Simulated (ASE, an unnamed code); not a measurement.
**What do other settings change for NaH9C4O7 (P-1) (84 atoms)?**

The cell holds 84 atoms: 4 Na, 36 H, 16 C and 28 O. Cell: a = 11.912 Å, b = 6.392 Å, c = 11.230 Å, α = 104.2°, β = 91.5°, γ = 100.2°. It derives from NaH9C4O7 (P-1), repeated 2×1×1. NaH9C4O7, space group P-1, structure from the Crystallography Open Database, 2 x 1 x 1 conventional cells; positions as listed; bonds to H set to neutron lengths (C-H 1.089, N-H 1.015, O-H 0.983, B-H 1.19 Å) where the listed ones are shorter.

Geometry: as in the input.

Reference run: Kohn-Sham DFT, PBE+D3(BJ), PAW (set soft_2), plane waves (unnamed code), cutoff 420 eV, k-mesh 1×2×1, gaussian smearing of 0.025 eV.

- r.m.s. force component: 0.4718 eV/Å
- pressure: 2.221 GPa
- gap (highest filled to lowest empty level): 3.093 eV
- SCF cycles: 10
- time: 9.1 s on 4 threads of Intel Xeon Platinum 8488C (Sapphire Rapids), shared host

Variants, in no order:
A. Γ point alone
B. functional RPBE+D3(BJ)
C. own harder PAW set (930 eV)
D. cutoff 500 eV
E. functional HSE06+D3(BJ)

Q: Order the variants from the smallest to the largest r.m.s. change of the forces.

D, C, A, B, E.

```csv
variant,"Δ force, r.m.s. (meV/Å)",share of r.m.s. force (%)
D. cutoff 500 eV,5.08,1.08
C. own harder PAW set (930 eV),8.91,1.89
A. Γ point alone,23.3,4.94
B. functional RPBE+D3(BJ),82.3,17.4
E. functional HSE06+D3(BJ),395,83.6
```

[Logs are printed without paths, hosts, clocks, repeated set-up lines and the standing remarks that a program may print on its own settings, such as how far it seeks lower states.]

[Hosts, paths, dates, database ids (printed as entryN), source tags and the programs' standing remarks are cut or masked in the printed files.]
